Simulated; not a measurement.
## C_i (4-fold void) in SiC (P6_3mc), charge 0

How does the lattice of SiC (P6_3mc) respond to C_i (4-fold void) at charge 0, and which states lie at the filling edge? The model is a cell of 108 host atoms with 1 C put in.

Main program and level: unnamed code; plane-wave PAW DFT, r2SCAN; relaxation and single points of a defect supercell.

## 1. The starting structure

The cell holds 109 atoms: 54 Si and 55 C. Its edges and angles: a = 9.236 Å, b = 9.236 Å, c = 15.108 Å, α = 90.0°, β = 90.0°, γ = 120.0°. It derives from SiC (space group P6_3mc). Nearest the centre at fractional (0.667, 0.667, 0.125): C109 at 0.00 Å, Si100 at 1.89 Å, Si88 at 1.89 Å, Si52 at 1.89 Å, Si102 at 1.89 Å, C108 at 2.18 Å, C96 at 2.18 Å, C60 at 2.18 Å.

Screening for the image-charge correction: ε∞ = (7.09, 7.09, 7.35), ε0 = (10.43, 10.43, 10.95), computed on the host (DFPT, PBEsol, on the r2SCAN cell), and a cell off the functional's own equilibrium shifts the ionic part.

The cell's shortest repeat is 9.2 Å.

## 2. Geometry, r2SCAN

Random displacements of about 0.05 Å break the site symmetry at the start, so that the relaxation can reach a distorted minimum if there is one. Forces are taken at one point at (¼, ¼, ¼).

q0.relax/input.yaml reads:

```yaml
crystal:
  lattice:
    - [9.23599493, 0.0, 0.0]
    - [-4.61799746, 7.99860624, 0.0]
    - [0.0, 0.0, 15.1078644]
  atoms:
    - { symbol: Si, position: [0.11111111, 0.22222222, 0.8329854] }
    - { symbol: Si, position: [0.22222222, 0.11111111, 0.3329854] }
[... 1 atom line left out ...]
    - { symbol: Si, position: [0.11111111, 0.22222222, 0.16650102] }
[... 1 atom line left out ...]
    - { symbol: Si, position: [0.0, 0.0, 0.99972248] }
[... 3 atom lines left out ...]
    - { symbol: C, position: [0.22222222, 0.11111111, 0.20799668] }
[... 1 atom line left out ...]
    - { symbol: C, position: [0.11111111, 0.22222222, 0.04152848] }
[... 1 atom line left out ...]
    - { symbol: Si, position: [0.22222222, 0.44444444, 0.3329854] }
[... 1 atom line left out ...]
    - { symbol: Si, position: [0.11111111, 0.55555556, 0.16650102] }
[... 5 atom lines left out ...]
    - { symbol: C, position: [0.22222222, 0.44444444, 0.20799668] }
[... 1 atom line left out ...]
    - { symbol: C, position: [0.11111111, 0.55555556, 0.04152848] }
[... 3 atom lines left out ...]
    - { symbol: Si, position: [0.11111111, 0.88888889, 0.16650102] }
[... 1 atom line left out ...]
    - { symbol: Si, position: [0.0, 0.66666667, 0.99972248] }
[... 3 atom lines left out ...]
    - { symbol: C, position: [0.22222222, 0.77777778, 0.20799668] }
[... 1 atom line left out ...]
    - { symbol: C, position: [0.11111111, 0.88888889, 0.04152848] }
[... 3 atom lines left out ...]
    - { symbol: Si, position: [0.44444444, 0.22222222, 0.16650102] }
[... 7 atom lines left out ...]
    - { symbol: C, position: [0.44444444, 0.22222222, 0.04152848] }
    - { symbol: Si, position: [0.44444444, 0.55555556, 0.8329854] }
    - { symbol: Si, position: [0.55555556, 0.44444444, 0.3329854] }
[... 1 atom line left out ...]
    - { symbol: Si, position: [0.44444444, 0.55555556, 0.16650102] }
[... 1 atom line left out ...]
    - { symbol: Si, position: [0.33333333, 0.33333333, 0.99972248] }
[... 3 atom lines left out ...]
    - { symbol: C, position: [0.55555556, 0.44444444, 0.20799668] }
[... 1 atom line left out ...]
    - { symbol: C, position: [0.44444444, 0.55555556, 0.04152848] }
[... 1 atom line left out ...]
    - { symbol: Si, position: [0.55555556, 0.77777778, 0.3329854] }
[... 1 atom line left out ...]
    - { symbol: Si, position: [0.44444444, 0.88888889, 0.16650102] }
[... 1 atom line left out ...]
    - { symbol: Si, position: [0.33333333, 0.66666667, 0.99972248] }
[... 3 atom lines left out ...]
    - { symbol: C, position: [0.55555556, 0.77777778, 0.20799668] }
[... 1 atom line left out ...]
    - { symbol: C, position: [0.44444444, 0.88888889, 0.04152848] }
[... 1 atom line left out ...]
    - { symbol: Si, position: [0.88888889, 0.11111111, 0.3329854] }
[... 1 atom line left out ...]
    - { symbol: Si, position: [0.77777778, 0.22222222, 0.16650102] }
[... 1 atom line left out ...]
    - { symbol: Si, position: [0.66666667, 0.0, 0.99972248] }
[... 3 atom lines left out ...]
    - { symbol: C, position: [0.88888889, 0.11111111, 0.20799668] }
[... 1 atom line left out ...]
    - { symbol: C, position: [0.77777778, 0.22222222, 0.04152848] }
    - { symbol: Si, position: [0.77777778, 0.55555556, 0.8329854] }
    - { symbol: Si, position: [0.88888889, 0.44444444, 0.3329854] }
[... 1 atom line left out ...]
    - { symbol: Si, position: [0.77777778, 0.55555556, 0.16650102] }
[... 1 atom line left out ...]
    - { symbol: Si, position: [0.66666667, 0.33333333, 0.99972248] }
[... 3 atom lines left out ...]
    - { symbol: C, position: [0.88888889, 0.44444444, 0.20799668] }
[... 1 atom line left out ...]
    - { symbol: C, position: [0.77777778, 0.55555556, 0.04152848] }
    - { symbol: Si, position: [0.77777778, 0.88888889, 0.8329854] }
    - { symbol: Si, position: [0.88888889, 0.77777778, 0.3329854] }
[... 1 atom line left out ...]
    - { symbol: Si, position: [0.77777778, 0.88888889, 0.16650102] }
[... 1 atom line left out ...]
    - { symbol: Si, position: [0.66666667, 0.66666667, 0.99972248] }
    - { symbol: C, position: [0.66666667, 0.66666667, 0.87436694] }
    - { symbol: C, position: [0.66666667, 0.66666667, 0.37436694] }
[... 1 atom line left out ...]
    - { symbol: C, position: [0.88888889, 0.77777778, 0.20799668] }
[... 1 atom line left out ...]
    - { symbol: C, position: [0.77777778, 0.88888889, 0.04152848] }
    - { symbol: C, position: [0.666667, 0.666667, 0.124613] }
  host:
    repeats: [3, 3, 1]
    atoms:
      - { symbol: Si, position: [0.33333333, 0.66666667, 0.8329854] }
      - { symbol: Si, position: [0.66666667, 0.33333333, 0.3329854] }
      # ... 10 more atoms of the perfect host
basis:
  ecutwfc: 500
  xc_grid: 2
hamiltonian:
  xc: r2scan
  pseudopotentials: { kind: paw, paw: { folder: soft_1 } }
kpoints:
  mp_grid: { grid: [1, 1, 1], shift: [0.25, 0.25, 0.25] }
scf:
  occupations: { method: fixed }
  max_iter: 100
output:
  forces: true
  charged_corrections:
    epsilon: [7.09, 7.09, 7.35]
    static_epsilon: [10.43, 10.43, 10.95]
    defect_position: [0.666667, 0.666667, 0.124613]
relax:
  f_tol: 0.02
  max_steps: 80
  random_displacement: { amplitude: 0.05, seed: 20 }
checkpoint:
  write: "../q0.relax.run"
  compress: false
  write_wavefunctions: true
  write_every: 100000
```

Launch:

```bash
$ dft run input.yaml --threads 4 --pin off --max-ram 15073MiB --backend cpu --events-out ev --progress --plain --runs-dir out
```

Numbers of over 12 decimals in the logs are rounded to 6 here.

Output:

```text
[... repeated set-up lines and file paths are left out, and long positions are rounded to six places ...]
Engine: dft, aarch64-unknown-linux-gnu
Pseudopotentials: kind: paw
Pseudopotential: Si, paw, valence charge 4, recommended cutoff 500 eV (meta_gga), soft_1/Si.paw
Pseudopotential: C, paw, valence charge 4, recommended cutoff 500 eV (meta_gga), soft_1/C.paw
Functional definition: r2SCAN
  parameter k0 = 0.174
  parameter k1 = 0.065
  parameter a1 = 4.9479
  exchange = r2scan_x(k0 = k0, k1 = k1, a1 = a1)
  correlation = r2scan_c
Crystal: 109 atoms, lattice volume = 1116.095 Å³
Basis set: ecut = 500 eV, 28399 PW (Γ), exchange–correlation on 144×144×240 points (8 copies of the dense FFT grid, shifted against one another)
Bands: 327, of which v1, the nominal top of the filled ones, is band 218 counted from 1 (217 counted from 0)
Symmetry: 1 space group operations
k-points: 1
Non-local potential: Si, projectors of the file, l = 0: 2, l = 1: 2, l = 2: 1
Non-local potential: C, projectors of the file, l = 0: 2, l = 1: 2, l = 2: 1
PAW form: soft (Blöchl's): semilocal exchange-correlation on the pseudo side does not see the compensation charge
PAW frozen core: Si, regenerated for the run's functional (the file was generated under x = pbe(κ = 0.804, μ = 0.219515), c = pbe(β = 0.066725))
PAW frozen core: C, regenerated for the run's functional (the file was generated under x = pbe(κ = 0.804, μ = 0.219515), c = pbe(β = 0.066725))
PAW one-centre angular grid: Si, 302 points (default); XC on 160 Gauss nodes
PAW one-centre angular grid: C, 302 points (default); XC on 219 of its mesh's 2255 points in the sphere
Initial density: superposition of atomic densities (chi_scale 0.1, normalization cell, long waves kept (reshape's long-wave potential 0.14 eV rms))
Initial wavefunctions: pseudopotential atomic-orbital guess
Functional: x = r2scan, c = r2scan; τ floored in thin density (d = 2e-4 eV/Å³)
SCF iter   1: F=—  HF=-48430.432278 eV  |F-HF|=—  |Δ(HF+E_count)|=         —  Δρ=1.32e-1  dr2=2.39e2  dr2_τ=2.75e1  ethr=3.10e-3  ⟨swp⟩=4.0  Hψ=1122  notcnv=0  defer=107
preconditioner: auto → Resta (q_TF=auto, 2.333 Å⁻¹)  ε∞=3.9  [insulator: Δε(μ)=0.130 eV  Ē_g=13.622 eV  n_scr=244 (ndim 8)  ℏωp=23.2 eV  f_vac=0.000  ε∞_Penn≈3.9]
SCF iter   2: F=—  HF=-48371.119348 eV  |F-HF|=—  |Δ(HF+E_count)|=    5.93e1  Δρ=4.90e-2  dr2=2.51e1  dr2_τ=2.73e0  ethr=3.10e-3  ⟨swp⟩=3.0  Hψ=682  notcnv=0  defer=107
SCF iter   3: F=—  HF=-48372.627572 eV  |F-HF|=—  |Δ(HF+E_count)|=    1.51e0  Δρ=2.02e-2  dr2=3.28e0  dr2_τ=1.25e-1  ethr=3.10e-3  ⟨swp⟩=3.0  Hψ=432  notcnv=0  defer=107
SCF iter   4: F=—  HF=-48373.707417 eV  |F-HF|=—  |Δ(HF+E_count)|=    1.08e0  Δρ=1.68e-2  dr2=4.53e0  dr2_τ=2.23e-1  ethr=7.53e-4  ⟨swp⟩=3.0  Hψ=447  notcnv=0  defer=107
SCF iter   5: F=—  HF=-48373.092640 eV  |F-HF|=—  |Δ(HF+E_count)|=   6.15e-1  Δρ=7.36e-3  dr2=4.92e-1  dr2_τ=1.95e-2  ethr=7.53e-4  ⟨swp⟩=3.0  Hψ=343  notcnv=0  defer=107
SCF iter   6: F=—  HF=-48373.061370 eV  |F-HF|=—  |Δ(HF+E_count)|=   3.13e-2  Δρ=4.04e-3  dr2=1.57e-1  dr2_τ=4.27e-3  ethr=1.13e-4  ⟨swp⟩=2.0  Hψ=228  notcnv=0  defer=107
SCF iter   7: F=—  HF=-48373.101578 eV  |F-HF|=—  |Δ(HF+E_count)|=   4.02e-2  Δρ=8.01e-3  dr2=6.48e-1  dr2_τ=1.90e-2  ethr=3.60e-5  ⟨swp⟩=3.0  Hψ=447  notcnv=0  defer=107  recentre
SCF iter   8: F=—  HF=-48373.059925 eV  |F-HF|=—  |Δ(HF+E_count)|=   4.17e-2  Δρ=1.80e-3  dr2=4.08e-2  dr2_τ=1.80e-3  ethr=3.60e-5  ⟨swp⟩=3.0  Hψ=447  notcnv=0  defer=107
SCF iter   9: F=—  HF=-48373.059438 eV  |F-HF|=—  |Δ(HF+E_count)|=   4.87e-4  Δρ=1.02e-3  dr2=1.09e-2  dr2_τ=7.39e-4  ethr=9.35e-6  ⟨swp⟩=3.0  Hψ=230  notcnv=0  defer=107
SCF iter  10: F=—  HF=-48373.059975 eV  |F-HF|=—  |Δ(HF+E_count)|=   5.38e-4  Δρ=1.67e-3  dr2=2.95e-2  dr2_τ=3.92e-4  ethr=2.49e-6  ⟨swp⟩=2.0  Hψ=231  notcnv=0  defer=104  recentre
SCF iter  11: F=—  HF=-48373.059206 eV  |F-HF|=—  |Δ(HF+E_count)|=   7.70e-4  Δρ=7.79e-4  dr2=7.36e-3  dr2_τ=1.02e-4  ethr=2.49e-6  ⟨swp⟩=2.0  Hψ=227  notcnv=0  defer=102
SCF iter  12: F=—  HF=-48373.058512 eV  |F-HF|=—  |Δ(HF+E_count)|=   6.93e-4  Δρ=3.30e-4  dr2=1.18e-3  dr2_τ=5.49e-5  ethr=1.69e-6  ⟨swp⟩=2.0  Hψ=329  notcnv=0  defer=102
SCF iter  13: F=—  HF=-48373.058489 eV  |F-HF|=—  |Δ(HF+E_count)|=   2.32e-5  Δρ=1.76e-4  dr2=3.18e-4  dr2_τ=2.17e-6  ethr=2.71e-7  ⟨swp⟩=2.0  Hψ=228  notcnv=0  defer=102
SCF iter  14: F=-48373.058473 eV  HF=-48373.058476 eV  |F-HF|=2.43e-6  |Δ(HF+E_count)|=   1.34e-5  Δρ=1.62e-5  dr2=3.46e-6  dr2_τ=1.75e-7  ethr=2.29e-9  ⟨swp⟩=4.0  Hψ=1152  notcnv=0
SCF 1 converged in 14 iterations: F = -48373.058473 eV  dr2 = 3.46e-6
  greatest PAW one-centre occupation: 0.782 electrons in one spin orbital (limit 2), on the C atom at site 108 (counted from 0), in its partial waves of l = 0
relax step   1: F+E_penalty+E_count = -48373.05847335 eV  Δ(F+E_penalty+E_count) = +0.000e0 eV  max|allowed force component| = 2.681e0 eV/Å  Δτ_max = 0.0000 Å  (14 SCF iters, dr2 threshold 1.00e-5 eV, accepted)
[... the SCF cycles and remarks between the steps are left out from here to the last step ...]
relax step   2: F+E_penalty+E_count = -48376.31301292 eV  Δ(F+E_penalty+E_count) = -3.255e0 eV  max|allowed force component| = 2.345e0 eV/Å  Δτ_max = 0.0955 Å  (7 SCF iters, dr2 threshold 1.00e-4 eV, accepted)
relax step   3: F+E_penalty+E_count = -48378.02580801 eV  Δ(F+E_penalty+E_count) = -1.713e0 eV  max|allowed force component| = 1.284e0 eV/Å  Δτ_max = 0.2000 Å  (6 SCF iters, dr2 threshold 1.00e-4 eV, accepted)
relax step   4: F+E_penalty+E_count = -48378.43527464 eV  Δ(F+E_penalty+E_count) = -4.095e-1 eV  max|allowed force component| = 1.625e0 eV/Å  Δτ_max = 0.0736 Å  (5 SCF iters, dr2 threshold 1.00e-4 eV, accepted)
relax step   5: F+E_penalty+E_count = -48379.01692846 eV  Δ(F+E_penalty+E_count) = -5.817e-1 eV  max|allowed force component| = 1.959e0 eV/Å  Δτ_max = 0.2000 Å  (5 SCF iters, dr2 threshold 1.00e-4 eV, accepted)
relax step   6: F+E_penalty+E_count = -48379.47721066 eV  Δ(F+E_penalty+E_count) = -4.603e-1 eV  max|allowed force component| = 1.056e0 eV/Å  Δτ_max = 0.1980 Å  (5 SCF iters, dr2 threshold 1.00e-4 eV, accepted)
relax step   7: F+E_penalty+E_count = -48379.81364733 eV  Δ(F+E_penalty+E_count) = -3.364e-1 eV  max|allowed force component| = 9.139e-1 eV/Å  Δτ_max = 0.2000 Å  (6 SCF iters, dr2 threshold 1.00e-4 eV, accepted)
relax step   8: F+E_penalty+E_count = -48380.01637887 eV  Δ(F+E_penalty+E_count) = -2.027e-1 eV  max|allowed force component| = 9.641e-1 eV/Å  Δτ_max = 0.1907 Å  (6 SCF iters, dr2 threshold 1.00e-4 eV, accepted)
[...]
relax step  11: F+E_penalty+E_count = -48380.08677866 eV  Δ(F+E_penalty+E_count) = +7.873e-2 eV  max|allowed force component| = 1.744e0 eV/Å  Δτ_max = 0.2000 Å  (6 SCF iters, dr2 threshold 1.00e-4 eV, rejected (line search))
relax step  12: F+E_penalty+E_count = -48380.23733264 eV  Δ(F+E_penalty+E_count) = -7.182e-2 eV  max|allowed force component| = 2.498e-1 eV/Å  Δτ_max = 0.0974 Å  (7 SCF iters, accepted)
relax step  13: F+E_penalty+E_count = -48380.26878095 eV  Δ(F+E_penalty+E_count) = -3.145e-2 eV  max|allowed force component| = 5.572e-1 eV/Å  Δτ_max = 0.0976 Å  (6 SCF iters, dr2 threshold 4.66e-6 eV, accepted)
relax step  14: F+E_penalty+E_count = -48380.32679342 eV  Δ(F+E_penalty+E_count) = -5.801e-2 eV  max|allowed force component| = 1.587e0 eV/Å  Δτ_max = 0.1348 Å  (6 SCF iters, dr2 threshold 2.32e-5 eV, accepted)
relax step  15: F+E_penalty+E_count = -48380.57842793 eV  Δ(F+E_penalty+E_count) = -2.516e-1 eV  max|allowed force component| = 1.827e0 eV/Å  Δτ_max = 0.2000 Å  (6 SCF iters, dr2 threshold 1.00e-4 eV, accepted)
relax step  16: F+E_penalty+E_count = -48380.86965046 eV  Δ(F+E_penalty+E_count) = -2.912e-1 eV  max|allowed force component| = 5.527e-1 eV/Å  Δτ_max = 0.2000 Å  (6 SCF iters, dr2 threshold 1.00e-4 eV, accepted)
relax step  17: F+E_penalty+E_count = -48380.88672249 eV  Δ(F+E_penalty+E_count) = -1.707e-2 eV  max|allowed force component| = 9.614e-1 eV/Å  Δτ_max = 0.0445 Å  (5 SCF iters, dr2 threshold 2.79e-5 eV, accepted)
relax step  18: F+E_penalty+E_count = -48380.90986556 eV  Δ(F+E_penalty+E_count) = -2.314e-2 eV  max|allowed force component| = 3.791e-1 eV/Å  Δτ_max = 0.0445 Å  (4 SCF iters, dr2 threshold 8.46e-5 eV, accepted)
relax step  19: F+E_penalty+E_count = -48380.91207019 eV  Δ(F+E_penalty+E_count) = -2.205e-3 eV  max|allowed force component| = 1.845e-1 eV/Å  Δτ_max = 0.0332 Å  (4 SCF iters, dr2 threshold 2.24e-5 eV, accepted)
relax step  20: F+E_penalty+E_count = -48380.91558768 eV  Δ(F+E_penalty+E_count) = -3.517e-3 eV  max|allowed force component| = 8.911e-2 eV/Å  Δτ_max = 0.0293 Å  (5 SCF iters, dr2 threshold 5.30e-6 eV, accepted)
relax step  21: F+E_penalty+E_count = -48380.91513067 eV  Δ(F+E_penalty+E_count) = +4.570e-4 eV  max|allowed force component| = 9.199e-2 eV/Å  Δτ_max = 0.0151 Å  (5 SCF iters, dr2 threshold 1.85e-6 eV, rejected (line search))
SCF iter   1: F=—  HF=-48380.918723 eV  |F-HF|=—  |Δ(HF+E_count)|=         —  Δρ=7.66e-4  dr2=5.78e-3  dr2_τ=6.28e-3  ethr=1.59e-5  ⟨swp⟩=6.0  Hψ=626  notcnv=0  defer=107
SCF iter   2: F=—  HF=-48380.918399 eV  |F-HF|=—  |Δ(HF+E_count)|=   3.24e-4  Δρ=4.28e-4  dr2=1.71e-3  dr2_τ=1.07e-5  ethr=1.33e-6  ⟨swp⟩=2.0  Hψ=461  notcnv=0  defer=107
SCF iter   3: F=—  HF=-48380.918154 eV  |F-HF|=—  |Δ(HF+E_count)|=   2.45e-4  Δρ=5.79e-5  dr2=2.21e-5  dr2_τ=2.70e-6  ethr=3.93e-7  ⟨swp⟩=2.0  Hψ=443  notcnv=0  defer=107
SCF iter   4: F=—  HF=-48380.917644 eV  |F-HF|=—  |Δ(HF+E_count)|=   5.10e-4  Δρ=1.86e-5  dr2=2.48e-6  dr2_τ=1.92e-7  ethr=5.07e-9  ⟨swp⟩=2.0  Hψ=442  notcnv=0  defer=105
SCF iter   5: F=—  HF=-48380.917645 eV  |F-HF|=—  |Δ(HF+E_count)|=   1.27e-6  Δρ=4.04e-6  dr2=2.60e-7  dr2_τ=2.97e-8  ethr=5.68e-10  ⟨swp⟩=2.0  Hψ=442  notcnv=0  defer=105
SCF iter   6: F=-48380.917645 eV  HF=-48380.917645 eV  |F-HF|=2.61e-9  |Δ(HF+E_count)|=   3.80e-8  Δρ=8.98e-7  dr2=6.88e-9  dr2_τ=6.69e-10  ethr=2.29e-11  ⟨swp⟩=5.0  Hψ=932  notcnv=0
SCF 22 converged in 6 iterations: F = -48380.917645 eV  dr2 = 6.88e-9
relax step  22: F+E_penalty+E_count = -48380.91764541 eV  Δ(F+E_penalty+E_count) = -2.058e-3 eV  max|allowed force component| = 1.580e-2 eV/Å  Δτ_max = 0.0074 Å  (6 SCF iters, accepted)
NSCF: frozen V_eff on 1 k-points
the band table was solved once a step of the walk had ended and its energy, with any forces and stress, was formed, with the checks that follow a solve (1748 applications of the Hamiltonian). They found nothing against the state; [...]
iter 1 solved again at ethr=1.59e-12 eV; its pass at ethr=3.10e-3 eV (dr2=6.92e-9 eV) is discarded
SCF iter   1: F=—  HF=-48380.917645 eV  |F-HF|=—  |Δ(HF+E_count)|=         —  Δρ=8.98e-7  dr2=6.90e-9  dr2_τ=6.68e-10  ethr=1.59e-12  ⟨swp⟩=3.0  Hψ=1130  notcnv=0
SCF iter   2: F=-48380.917645 eV  HF=-48380.917645 eV  |F-HF|=1.98e-9  |Δ(HF+E_count)|=   2.74e-9  Δρ=5.03e-7  dr2=1.65e-9  dr2_τ=7.62e-11  ethr=1.58e-12  ⟨swp⟩=3.0  Hψ=713  notcnv=0
SCF 23 converged in 2 iterations: F = -48380.917645 eV  dr2 = 1.65e-9
NSCF: frozen V_eff on 1 k-points
the band table was solved once a step of the walk had ended and its energy, with any forces and stress, was formed, with the checks that follow a solve (1050 applications of the Hamiltonian). They found nothing against the state; [...]
SCF converged after 2 iterations
Free energy (F): -48380.917645 eV
Harris-Foulkes:  -48380.917645 eV  (|F-HF|=1.98e-9)
Internal energy: -48380.917645 eV  (E = F + TS)
E sigma→0 (E₀):  -48380.917645 eV
Fermi energy:    10.574466 eV
--- Per-component energies (eV) ---
  E_band       = 1398.476090
  E_kinetic    = 7320.521286
  E_local      = -5250.887894  (includes V_loc(G=0)·N_el)
  E_nonlocal   = 2407.924943
  E_hartree    = 1785.432513
  E_xc         = -5531.321931
  E_vxc        = -6435.912433  (∫ρ·V_xc dr)
  E_paw        = -33577.337381  (= ΣΔE_a)
  E_vpaw       = -514.034156  (= ΣTr[D̂ρ^β])
  E_aug_tail   = 0.000806  (compensation charges beyond the density's cutoff)
  E_vtau       = 299.998554  (kinetic-family band-sum trace: ∫τ·v_τ [+ j·A + Jᵃ·Aᵃ] dr)
  E_ewald      = -15529.760036
  E_core_change = -5.489951  (= ΣΔE_core)
  E_smearing   = -0.000000  (= −TS)
  E_closure    = 0.000000  (closes the sum)
  Σ components = -48380.917645   (vs F -48380.917645, Δ=0.00e0)
--- Forces (eV/Å), atoms counted from 1 ---
  atom   1  Si     0.00120034    -0.00353115    -0.00022366
  atom   2  Si     0.00017850     0.00159525     0.00029742
  [... 49 atoms left out ...]
  atom  52  Si     0.00645884    -0.00808023     0.00620891
  [... 7 atoms left out ...]
  atom  60  C     -0.00117849     0.01208783     0.00703754
  [... 9 atoms left out ...]
  atom  70  C     -0.00463320    -0.00012316    -0.00746166
  [... 17 atoms left out ...]
  atom  88  Si    -0.00402827     0.00117618    -0.00372418
  [... 7 atoms left out ...]
  atom  96  C     -0.00240409    -0.00043358    -0.00227195
  [... 3 atoms left out ...]
  atom 100  Si     0.00212818     0.00856631     0.00118213
  [... 1 atom left out ...]
  atom 102  Si    -0.00035215     0.00099790     0.00098834
  [... 3 atoms left out ...]
  atom 106  C     -0.00343247    -0.00048061    -0.00075628
  [... 1 atom left out ...]
  atom 108  C     -0.00114441    -0.00459142    -0.00231621
  atom 109  C     -0.01578093     0.01131584     0.00251051
  max |Σ_I F_I| component: 2.70e-2 eV/Å
--- Band table (eV) ---
  k-point 0: bands = ["-7.2708", "-6.3427", "-6.0668", "-5.9083", [... 319 left out ...] "18.1910", "18.2331", "18.2648", "18.2765"]
--- Relaxed structure (22 steps of the walk, 20 accepted, 0 SCFs on fresh bases) ---
  F+E_penalty+E_count = -48380.91764541 eV   max|allowed force component| = 1.580e-2 eV/Å
  atoms:
    - { symbol: Si, position: [0.113396, 0.222913, 0.831458] }
    - { symbol: Si, position: [0.221940, 0.111520, 0.334117] }
    [... 49 atoms left out ...]
    - { symbol: Si, position: [0.443505, 0.555057, 0.196592] }
    [... 7 atoms left out ...]
    - { symbol: C, position: [0.440430, 0.555028, 0.008306] }
    [... 9 atoms left out ...]
    - { symbol: C, position: [0.558259, 0.786897, 0.216660] }
    [... 17 atoms left out ...]
    - { symbol: Si, position: [0.775046, 0.555398, 0.166194] }
    [... 7 atoms left out ...]
    - { symbol: C, position: [0.781953, 0.554589, 0.040250] }
    [... 3 atoms left out ...]
    - { symbol: Si, position: [0.775785, 0.886992, 0.166428] }
    [... 1 atom left out ...]
    - { symbol: Si, position: [0.676471, 0.670815, 0.996876] }
    [... 3 atoms left out ...]
    - { symbol: C, position: [0.887195, 0.777199, 0.208294] }
    [... 1 atom left out ...]
    - { symbol: C, position: [0.781286, 0.893351, 0.040240] }
    - { symbol: C, position: [0.516182, 0.589269, 0.089629] }
```

Elapsed: 8.8 min, on 4 threads of Arm Neoverse V2, shared host; peak memory 3 GiB; 34 min of CPU time.

(Continued in part 2 of 2.)

[Logs are printed without paths, hosts, clocks, repeated set-up lines and the standing remarks that a program may print on its own settings, such as how far it seeks lower states.]

[Hosts, paths, dates, database ids (printed as entryN), source tags and the programs' standing remarks are cut or masked in the printed files.]

[A defect's name tells the site on which it was built; relaxed atoms can leave that site.]

[For some hosts the program warned that the k-mesh of the response run may be too coarse for force constants and the static dielectric constant; such warnings are not shown here.]
